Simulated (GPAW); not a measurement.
# Bands by layer and vacuum level of the (110) face of hcp Be (28-atom slab)

How far below the vacuum do the levels of the (110) face of hcp Be (28-atom slab) lie, and where along the normal do they sit?

Calculated with GPAW 26.7.0; DFT, PBEsol, PAW datasets of GPAW, plane waves, scalar-relativistic.

Most raw output is cut from this account.

**1. Set-up**

The cell holds 28 atoms: 28 Be. Cell: a = 3.584 Å, b = 3.958 Å, c = 28.854 Å, α = 90.0°, β = 90.0°, γ = 90.0°. It derives from Be. How the cell was made: stoichiometric; both faces alike. Regions: L1, 2 atoms (2 Be); L2, 2 atoms (2 Be); L3, 2 atoms (2 Be); mid, 8 atoms (8 Be); rest, 14 atoms (14 Be). Vacuum lies along c.

As a file:

```cif
data_structure
_symmetry_space_group_name_H-M 'P 1'
_symmetry_Int_Tables_number 1
_cell_length_a 3.5842
_cell_length_b 3.9583
_cell_length_c 28.8545
_cell_angle_alpha 90.000
_cell_angle_beta 90.000
_cell_angle_gamma 90.000
_cell_volume 409.36
loop_
_atom_site_label
_atom_site_type_symbol
_atom_site_fract_x
_atom_site_fract_y
_atom_site_fract_z
_atom_site_occupancy
Be1 Be 0.75000 0.33333 0.75740 1
Be2 Be 0.25000 0.66667 0.75740 1
Be3 Be 0.75000 0.83333 0.71780 1
Be4 Be 0.25000 0.16667 0.71780 1
Be5 Be 0.75000 0.33333 0.67820 1
Be6 Be 0.25000 0.66667 0.67820 1
Be7 Be 0.75000 0.83333 0.63860 1
Be8 Be 0.25000 0.16667 0.63860 1
Be9 Be 0.75000 0.33333 0.59900 1
Be10 Be 0.25000 0.66667 0.59900 1
Be11 Be 0.75000 0.83333 0.55940 1
Be12 Be 0.25000 0.16667 0.55940 1
Be13 Be 0.75000 0.33333 0.51980 1
Be14 Be 0.25000 0.66667 0.51980 1
Be15 Be 0.75000 0.83333 0.48020 1
Be16 Be 0.25000 0.16667 0.48020 1
Be17 Be 0.75000 0.33333 0.44060 1
Be18 Be 0.25000 0.66667 0.44060 1
Be19 Be 0.75000 0.83333 0.40100 1
Be20 Be 0.25000 0.16667 0.40100 1
Be21 Be 0.75000 0.33333 0.36140 1
Be22 Be 0.25000 0.66667 0.36140 1
Be23 Be 0.75000 0.83333 0.32180 1
Be24 Be 0.25000 0.16667 0.32180 1
Be25 Be 0.75000 0.33333 0.28220 1
Be26 Be 0.25000 0.66667 0.28220 1
Be27 Be 0.75000 0.83333 0.24260 1
Be28 Be 0.25000 0.16667 0.24260 1
```

**2. Relaxing the atoms**

The cut or typed positions aren't at rest, and spectra shift with geometry, so the relaxation comes first. 12 atoms are held to stand for the bulk.

The input, run.py:

```python
import json
import numpy as np
from ase import Atoms
from ase.parallel import paropen
from gpaw import GPAW, PW, FermiDirac, Mixer, MixerDif, setup_paths
from ase.constraints import FixAtoms
from ase.optimize import BFGS

setup_paths.insert(0, '.')
atoms = Atoms(['Be', 'Be', 'Be', 'Be', 'Be', 'Be', 'Be', 'Be', 'Be', 'Be', 'Be', 'Be', 'Be', 'Be', 'Be', 'Be', 'Be', 'Be', 'Be', 'Be', 'Be', 'Be', 'Be', 'Be', 'Be', 'Be', 'Be', 'Be'],
              cell=[[3.5842, 0.0, 0.0], [0.0, 3.958256, 0.0], [0.0, 0.0, 28.85445]],
              scaled_positions=[[0.75, 0.333333, 0.757403], [0.25, 0.666667, 0.757403], [0.75, 0.833333, 0.717803], [0.25, 0.166667, 0.717803], [0.75, 0.333333, 0.678202], [0.25, 0.666667, 0.678202], [0.75, 0.833333, 0.638602], [0.25, 0.166667, 0.638602], [0.75, 0.333333, 0.599001], [0.25, 0.666667, 0.599001], [0.75, 0.833333, 0.559401], [0.25, 0.166667, 0.559401], [0.75, 0.333333, 0.5198], [0.25, 0.666667, 0.5198], [0.75, 0.833333, 0.4802], [0.25, 0.166667, 0.4802], [0.75, 0.333333, 0.440599], [0.25, 0.666667, 0.440599], [0.75, 0.833333, 0.400999], [0.25, 0.166667, 0.400999], [0.75, 0.333333, 0.361398], [0.25, 0.666667, 0.361398], [0.75, 0.833333, 0.321798], [0.25, 0.166667, 0.321798], [0.75, 0.333333, 0.282197], [0.25, 0.666667, 0.282197], [0.75, 0.833333, 0.242597], [0.25, 0.166667, 0.242597]],
              pbc=(True, True, True))
params = dict(mode=PW(420),
              xc='PBEsol',
              kpts={'size': (8, 8, 1), 'gamma': True},
              occupations=FermiDirac(0.05),
              nbands=-20,
              maxiter=200,
              txt='gs.txt',
              mixer=Mixer(0.05, 8, 80))
atoms.set_constraint(FixAtoms([8, 9, 10, 11, 12, 13, 14, 15, 16, 17, 18, 19]))
atoms.calc = calc = GPAW(**params)
opt = BFGS(atoms, trajectory='relax.traj', logfile='relax.log')
done = opt.run(fmax=0.03, steps=45)
atoms.get_potential_energy()
ef = calc.get_fermi_level()
nk, ns = len(calc.get_ibz_k_points()), calc.get_number_of_spins()
out = dict(free=atoms.get_potential_energy(force_consistent=True), ef=ef, nel=calc.get_number_of_electrons(), cell=atoms.cell[:], frac=atoms.get_scaled_positions(wrap=False),
           eig=[[calc.get_eigenvalues(k, s) for k in range(nk)] for s in range(ns)], forces=atoms.get_forces(apply_constraint=False), done=bool(done))
out['v'] = calc.get_electrostatic_potential().mean(axis=(0, 1))
with paropen('out.json', 'w') as f:
    json.dump(out, f, default=lambda a: a.tolist())
```

Started as:

```
$ gpaw-setup -f PBEsol Be > setup.log
$ OMP_NUM_THREADS=1 mpirun -n 4 gpaw python run.py > run.log
```

Wall time 8.5 min (4 MPI ranks of AMD EPYC 9R45, shared host); 34 min of CPU time.

Relaxation path:

```csv
step,energy less that of the first step (eV),largest force (eV/Å)
1,0.0000,0.6295
2,-0.0300,0.5740
3,-0.1452,0.1914
4,-0.1506,0.1623
5,-0.1543,0.1547
6,-0.1673,0.1202
7,-0.1716,0.0985
8,-0.1737,0.0967
9,-0.1753,0.0798
10,-0.1780,0.0706
11,-0.1808,0.0729
12,-0.1827,0.0658
13,-0.1841,0.0728
14,-0.1854,0.0778
15,-0.1871,0.0595
16,-0.1881,0.0313
17,-0.1886,0.0244
```

The atoms that moved most (Å):

```csv
atom,dx,dy,dz,length
Be1,0.000,0.018,-0.159,0.160
Be2,0.000,-0.018,-0.159,0.160
Be27,0.000,0.018,0.159,0.160
Be28,0.000,-0.018,0.159,0.160
Be7,0.000,0.006,-0.031,0.032
Be8,0.000,-0.006,-0.031,0.032
Be21,0.000,0.006,0.031,0.032
Be22,0.000,-0.006,0.031,0.032
```

Final coordinates:

```
Be
1.0
     3.58420    0.00000    0.00000
     0.00000    3.95826    0.00000
     0.00000    0.00000   28.85445
Be
28
Direct
  0.75000 0.33798 0.75190
  0.25000 0.66202 0.75190
  0.75000 0.84086 0.71741
  0.25000 0.15914 0.71741
  0.75000 0.33329 0.67723
  0.25000 0.66671 0.67723
  0.75000 0.83497 0.63751
  0.25000 0.16503 0.63751
  0.75000 0.33333 0.59900
  0.25000 0.66667 0.59900
  0.75000 0.83333 0.55940
  0.25000 0.16667 0.55940
  0.75000 0.33333 0.51980
  0.25000 0.66667 0.51980
  0.75000 0.83333 0.48020
  0.25000 0.16667 0.48020
  0.75000 0.33333 0.44060
  0.25000 0.66667 0.44060
  0.75000 0.83333 0.40100
  0.25000 0.16667 0.40100
  0.75000 0.33497 0.36249
  0.25000 0.66503 0.36249
  0.75000 0.83329 0.32277
  0.25000 0.16671 0.32277
  0.75000 0.34086 0.28259
  0.25000 0.65914 0.28259
  0.75000 0.83798 0.24810
  0.25000 0.16202 0.24810
```

This step gave:

| Item | Value |
| --- | --- |
| free energy | -107.2277 eV |
| Fermi energy | 2.279 eV |
| work function, upper face | 3.978 eV |
| work function, lower face | 3.978 eV |

The relaxation ends 6.7 meV an atom lower, with a reported largest force of 0.024 eV/Å.

**3. Bands by layer**

This is the main run. States are solved along the surface zone's path and weighed by where they lie along the normal, since photoemission sees the top layers.

The input, run.py:

```python
import json
import numpy as np
from ase import Atoms
from ase.parallel import paropen
from gpaw import GPAW, PW, FermiDirac, Mixer, MixerDif, setup_paths

setup_paths.insert(0, '.')
atoms = Atoms(['Be', 'Be', 'Be', 'Be', 'Be', 'Be', 'Be', 'Be', 'Be', 'Be', 'Be', 'Be', 'Be', 'Be', 'Be', 'Be', 'Be', 'Be', 'Be', 'Be', 'Be', 'Be', 'Be', 'Be', 'Be', 'Be', 'Be', 'Be'],
              cell=[[3.5842, 0.0, 0.0], [0.0, 3.958256, 0.0], [0.0, 0.0, 28.85445]],
              scaled_positions=[[0.75, 0.337977, 0.751902], [0.25, 0.662023, 0.751902], [0.75, 0.840859, 0.71741], [0.25, 0.159141, 0.71741], [0.75, 0.333295, 0.677234], [0.25, 0.666705, 0.677234], [0.75, 0.834968, 0.637513], [0.25, 0.165032, 0.637513], [0.75, 0.333333, 0.599001], [0.25, 0.666667, 0.599001], [0.75, 0.833333, 0.559401], [0.25, 0.166667, 0.559401], [0.75, 0.333333, 0.5198], [0.25, 0.666667, 0.5198], [0.75, 0.833333, 0.4802], [0.25, 0.166667, 0.4802], [0.75, 0.333333, 0.440599], [0.25, 0.666667, 0.440599], [0.75, 0.833333, 0.400999], [0.25, 0.166667, 0.400999], [0.75, 0.334968, 0.362487], [0.25, 0.665032, 0.362487], [0.75, 0.833295, 0.322765], [0.25, 0.166705, 0.322765], [0.75, 0.340859, 0.28259], [0.25, 0.659141, 0.28259], [0.75, 0.837977, 0.248098], [0.25, 0.162023, 0.248098]],
              pbc=(True, True, True))
params = dict(mode=PW(420),
              xc='PBEsol',
              kpts={'size': (10, 10, 1), 'gamma': True},
              occupations=FermiDirac(0.05),
              nbands=-20,
              maxiter=200,
              txt='gs.txt',
              mixer=Mixer(0.05, 8, 80))
atoms.calc = calc = GPAW(**params)
atoms.get_potential_energy()
ef = calc.get_fermi_level()
nk, ns = len(calc.get_ibz_k_points()), calc.get_number_of_spins()
out = dict(free=atoms.get_potential_energy(force_consistent=True), ef=ef, nel=calc.get_number_of_electrons(), cell=atoms.cell[:], frac=atoms.get_scaled_positions(wrap=False),
           eig=[[calc.get_eigenvalues(k, s) for k in range(nk)] for s in range(ns)], forces=atoms.get_forces(apply_constraint=False))
out['v'] = calc.get_electrostatic_potential().mean(axis=(0, 1))
out['site_potential'] = calc.get_atomic_electrostatic_potentials()
dos = calc.dos(shift_fermi_level=False)
e = ef + np.arange(-30, 12, 0.05)
out['e'], out['dos'] = e - ef, dos.raw_dos(e, width=0.15)
kpts = [[0.5, 0.0, 0.0], [0.45, 0.0, 0.0], [0.4, 0.0, 0.0], [0.35, 0.0, 0.0], ..., [0.5, 0.0625, 0.0]]  # list cut here
bands = calc.fixed_density(kpts=kpts, symmetry='off', txt='bands.txt', convergence={'bands': -5})
out['band_e'] = [[bands.get_eigenvalues(k, s) for k in range(len(kpts))] for s in range(ns)]
bands.write('bands.gpw', mode='all')
with paropen('out.json', 'w') as f:
    json.dump(out, f, default=lambda a: a.tolist())
```

It took 1.8 min on 4 MPI ranks; 7.3 min of CPU time.

This step gave:

```
free energy               : -107.2234 eV
Fermi energy              : 2.252 eV
work function, upper face : 4.018 eV
work function, lower face : 4.018 eV
DOS at the Fermi level    : 3.156 states/eV/cell
```

A(k,E), total over k along the path and E. Zero: Fermi level.

Ten even steps from '0' (0.1 eV⁻¹) to '9' (10.8 eV⁻¹), each cell a mean:
```
2104512542322333210045523432122221532
0168321042013543203492122233444436810
7983211136544664475833321000000000497
7521111114776677967532212333334444367
3321000133223446444211122233332111333
2112113422332345421000000000000000002
0101243123233333435400000000000000000
0124212332212330343330000000000000000
3433433222343413342333000000000000033
6433243333335221227666500000000001556
2353424343433222232343353100000145222
5335443544340133323365543444555523455
4543445344433112110005333122111134444
3443222343433430000000434532123544443
3013443223333212110001465333543356633
0120133454322210112221133354336433000
1112111211121110000000017524442473211
2110232000002122111122221663546610122
0211122111112321112110002366366331000
2012210000000111210012221247674201222
0221211000000032112221013134943132100
2123000111111002221122222235253321222
```
Columns: k along the path (Å⁻¹) from 0 to 3.34 (not evenly spaced); rows upwards: E (eV) from -7.7 to 2.76.

A(k,E), top over k along the path and E. Zero: Fermi level.

Ten even steps from '0' (0.04 eV⁻¹) to '9' (2.48 eV⁻¹), each cell a mean:
```
2105401242542334310033312211111121432
0176210022025554202451111111222224510
6752211124545796575644443100000000276
6521111113454346745544324566677887556
3311000143212345344211245555654332443
2112114521232344422000000000000000002
0101364112133323345400000000000000000
0134312333312330243340000000000000000
3443432222343213342444000000000000033
6433243334345321225566610000000002766
2454534444432322331133486310000267322
6435444544330234323356534777999843466
4432334334444111110003432134221123434
1233222444433320000000343421012334321
3002333222222123210012466422222355433
0110123342222210223332113353235431000
0112111101112100000000014524442442110
2110232000001222101111210363646300112
0111111111111221111100002247464221000
2012200000000011210001220245653201222
0221111000000022112221013233633233100
3222000011111001221123322322122331223
```
Columns: k along the path (Å⁻¹) from 0 to 3.34 (not evenly spaced); rows upwards: E (eV) from -7.7 to 2.76.

A(k,E), middle over k along the path and E. Zero: Fermi level.

Ten even steps from '0' (0.03 eV⁻¹) to '9' (4.73 eV⁻¹), each cell a mean:
```
2102422441002222110035534533233331322
0037320042012222102392133244655446810
5783111135443432254821100000000000475
6521111114776667866310000000000011156
3210000012222344333100000000000000123
1011111211222235211000000000000000001
0100111123122222223200000000000000000
0011101321102220322220000000000000000
2222333111132412241321000000000000022
4323232222223121226454200000000000234
1233323232322211122423221000000011221
3223232323230122221253431110111103443
3443444344422012100004233100000144323
3432111232221220000000324543124643243
2013322212233201000001433334653344622
0110133353211110001111042242224324000
0112001211121110000000017423332362110
1010222000001122111122221542434500111
0111112111112211111110001355345221000
1012120000000211110001110146464201111
0211210000000032111110012124832122100
2113000011111001110112211224342221122
```
Columns: k along the path (Å⁻¹) from 0 to 3.34 (not evenly spaced); rows upwards: E (eV) from -7.7 to 2.76.

Peaks of A(k,E) at the labelled points: for each region the eleven nearest the zero at most, each over 6 % of that point's highest, and the highest may be left out; weight and spread sum the levels within three half widths or 0.3 eV, so near peaks share levels. Peaks of the spectral function, the first 40 of 123 rows:

```csv
point,weight on,E (eV),A (1/eV),weight near the peak,rms spread of levels (eV)
X,total,-4.16,6.689,2,0
X,total,-3.5,7.231,2,0
X,total,-3.16,7.767,2,0
X,total,-2.86,7.817,4,0.152
X,total,-2.52,7.415,2,0
X,total,-1.72,10.88,4,0.047
X,total,-1.14,6.911,2,0
X,total,0.36,6.968,2,0
X,total,0.86,7.716,2,0
X,total,1.48,16.06,8,0.12
X,total,2.76,6.507,2,0
X,top,-3.5,0.697,0.152,0
X,top,-3.16,1.616,0.42,0
X,top,-2.86,1.988,0.942,0.151
X,top,-2.52,2.073,0.573,0
X,top,-1.74,2.85,1.048,0.047
X,top,-1.14,1.599,0.46,0
X,top,0.36,1.514,0.435,0
X,top,0.86,1.629,0.423,0
X,top,1.22,2.163,1.63,0.124
X,top,1.48,3.27,1.63,0.124
X,top,2.76,1.632,0.504,0
X,middle,-4.16,2.437,0.724,0
X,middle,-3.52,3.902,1.16,0
X,middle,-3.16,1.767,0.379,0
X,middle,-2.86,2.29,0.964,0.149
X,middle,-2.52,2.43,0.663,0
X,middle,-1.72,3.503,1.29,0.047
X,middle,-1.14,1.878,0.533,0
X,middle,0.36,2.08,0.584,0
X,middle,0.86,3.02,0.803,0
X,middle,1.38,5.586,2.808,0.109
X,middle,2.76,2.286,0.703,0
Γ,total,-2.38,9.442,3,0.03
Γ,total,-1.7,4.822,2,0.081
Γ,total,-1.56,5.003,3,0.166
Γ,total,-1.32,4.475,2,0.121
Γ,total,-0.98,4.517,2,0.1
Γ,total,-0.8,4.358,2,0.1
Γ,total,-0.04,6.982,3,0.077
```

The planar mean, electrostatic potential oscillates, so the rows of the table below give means over windows of 1.13 Å about each position, cut where the curve ends. Its maxima inside the range that stand out by 2 % of the span (Å: eV): 7.6: -6.71, 8.8: -5.17, 9.9: -5.40, 11.0: -5.78, 12.2: -5.45, 13.3: -5.45, 14.4: -5.45, 15.6: -5.45, 16.7: -5.45, 17.8: -5.78, 19.0: -5.40, 20.1: -5.17, 21.2: -6.71. Its minima: 7.2: -8.99, 8.1: -9.33, 9.3: -9.21, 10.5: -9.29, 11.5: -9.36, 12.7: -9.27, 13.8: -9.24, 15.0: -9.24, 16.2: -9.27, 17.3: -9.36, 18.3: -9.29, 19.6: -9.21, 20.7: -9.33, 21.6: -9.00.

From the Fermi level. Planar mean, electrostatic potential against z; means over each step:

```csv
z (Å),"planar mean, electrostatic potential (eV)"
0.56,4.02
1.69,4.02
2.82,4.02
3.95,4.00
5.08,3.81
6.21,0.989
7.34,-7.37
8.47,-7.12
9.60,-7.21
10.73,-7.46
11.86,-7.30
12.99,-7.27
14.12,-7.27
15.25,-7.27
16.38,-7.27
17.52,-7.45
18.64,-7.29
19.77,-7.12
20.90,-7.80
22.04,-4.41
23.16,3.10
24.29,3.96
25.43,4.01
26.55,4.02
27.68,4.02
```

The DOS has structure finer than the step of the table below, so its rows give means over 0.5 eV, whole bins alone (the curve runs from -12.4 to 2.85 eV). Peaks (eV: height): -5.45: 7.37, -4.05: 8.22, -2.95: 9.12, -2.35: 10.8, -1.65: 8.14, 2.15: 11.0.

DOS against E, zero at the Fermi level; means over each step:

E (eV), DOS (states/eV/cell) and a bar:
```
    -12.0        0.0 
    -11.5        0.0 
    -11.0        0.8 ##
    -10.5        1.7 #####
    -10.0        2.4 #######
     -9.5        3.0 #########
     -9.0        3.2 ##########
     -8.5        3.9 ############
     -8.0        4.0 ############
     -7.5        4.5 ##############
     -7.0        5.0 ###############
     -6.5        5.1 ################
     -6.0        5.6 #################
     -5.5        6.5 ####################
     -5.0        6.0 ##################
     -4.5        7.3 ######################
     -4.0        7.6 #######################
     -3.5        6.7 ####################
     -3.0        8.0 ########################
     -2.5        8.8 ###########################
     -2.0        7.2 ######################
     -1.5        6.6 ####################
     -1.0        4.1 ############
     -0.5        2.7 ########
      0.0        2.8 #########
      0.5        2.9 #########
      1.0        7.8 ########################
      1.5        8.1 #########################
      2.0        9.9 ##############################
      2.5        9.2 ############################
```

Electrostatic potential energy averaged over the atom's compensation charge by element, in eV:

```csv
element,atoms,mean,spread (r.m.s.),least,largest
Be,28,-58.7,0.2,-59.1,-58.3
```

The atoms farthest from the mean of their element:

```csv
atom,"x, y, z (Å)",electrostatic potential energy averaged over the atom's compensation charge (eV)
Be4,"0.90, 0.63, 20.70",-58.3
Be3,"2.69, 3.33, 20.70",-58.3
Be25,"2.69, 1.35, 8.15",-58.3
Be26,"0.90, 2.61, 8.15",-58.3
Be27,"2.69, 3.32, 7.16",-59.1
Be28,"0.90, 0.64, 7.16",-59.1
Be2,"0.90, 2.62, 21.70",-59.1
Be1,"2.69, 1.34, 21.70",-59.1
```

States with weight above 0.08 nearest the zero at X of the zone, within the window kept, -8.0 to 2.8 eV (levels that the program groups as degenerate share a row):

```csv
E (eV),"weight, total","weight, top","weight, middle"
-2.52,2.00,0.57,0.66
-1.77,2.00,0.57,0.61
-1.67,2.00,0.48,0.68
-1.15,2.00,0.46,0.53
0.36,2.00,0.43,0.58
0.85,2.00,0.42,0.80
1.20,2.00,0.43,0.64
1.36,2.00,0.37,1.12
1.48,2.00,0.34,0.72
1.50,2.00,0.49,0.33
```

States with weight above 0.08 nearest the zero at Γ of the zone, within the window kept, -8.0 to 2.8 eV (levels that the program groups as degenerate share a row):

```csv
E (eV),"weight, total","weight, top","weight, middle"
-0.98,1.00,0.19,0.30
-0.78,1.00,0.32,0.17
-0.11,1.00,0.17,0.38
-0.03,1.00,0.19,0.41
0.08,1.00,0.21,0.35
0.70,1.00,0.18,0.40
0.92,1.00,0.23,0.40
1.10,1.00,0.04,0.62
1.19,1.00,0.14,0.27
1.24,1.00,0.23,0.35
```

States with weight above 0.08 nearest the zero at Y of the zone, within the window kept, -8.0 to 2.8 eV (levels that the program groups as degenerate share a row):

```csv
E (eV),"weight, total","weight, top","weight, middle"
-1.67,2.00,0.48,0.69
-1.60,2.00,0.41,0.38
-0.94,2.00,0.56,0.67
-0.39,2.00,0.47,0.57
-0.12,2.00,0.53,0.72
0.76,2.00,0.49,0.65
0.91,2.00,0.42,0.54
1.31,2.00,0.21,0.97
1.36,2.00,0.27,1.03
1.50,2.00,0.60,0.29
```

States with weight above 0.08 nearest the zero at S of the zone, within the window kept, -8.0 to 2.8 eV (levels that the program groups as degenerate share a row):

```csv
E (eV),"weight, total","weight, top","weight, middle"
-7.22,4.00,0.27,2.38
-6.91,4.00,0.76,0.80
-6.37,4.00,1.07,1.38
-5.71,4.00,1.04,1.47
-4.92,4.00,0.78,1.06
-4.07,4.00,0.44,2.10
-2.86,4.00,1.64,0.36
0.90,4.00,1.76,0.21
2.25,4.00,0.46,2.20
```

The largest force component on a free atom is 0.025 eV/Å, so the atoms are at rest for these settings too. The work function differs by 0.04 eV from that of the relaxation's coarser mesh, a measure of the mesh error.

(Part 1 of 2 ends here.)

[Logs are printed without paths, hosts, clocks, repeated set-up lines and the standing remarks that a program may print on its own settings, such as how far it seeks lower states.]

[Hosts, paths, dates, database ids (printed as entryN), source tags and the programs' standing remarks are cut or masked in the printed files.]

[Maps of the electrostatic potential energy from the unnamed code leave out the sawtooth potential of an applied field or a dipole correction, so their vacuum need not be flat; work functions include it.]
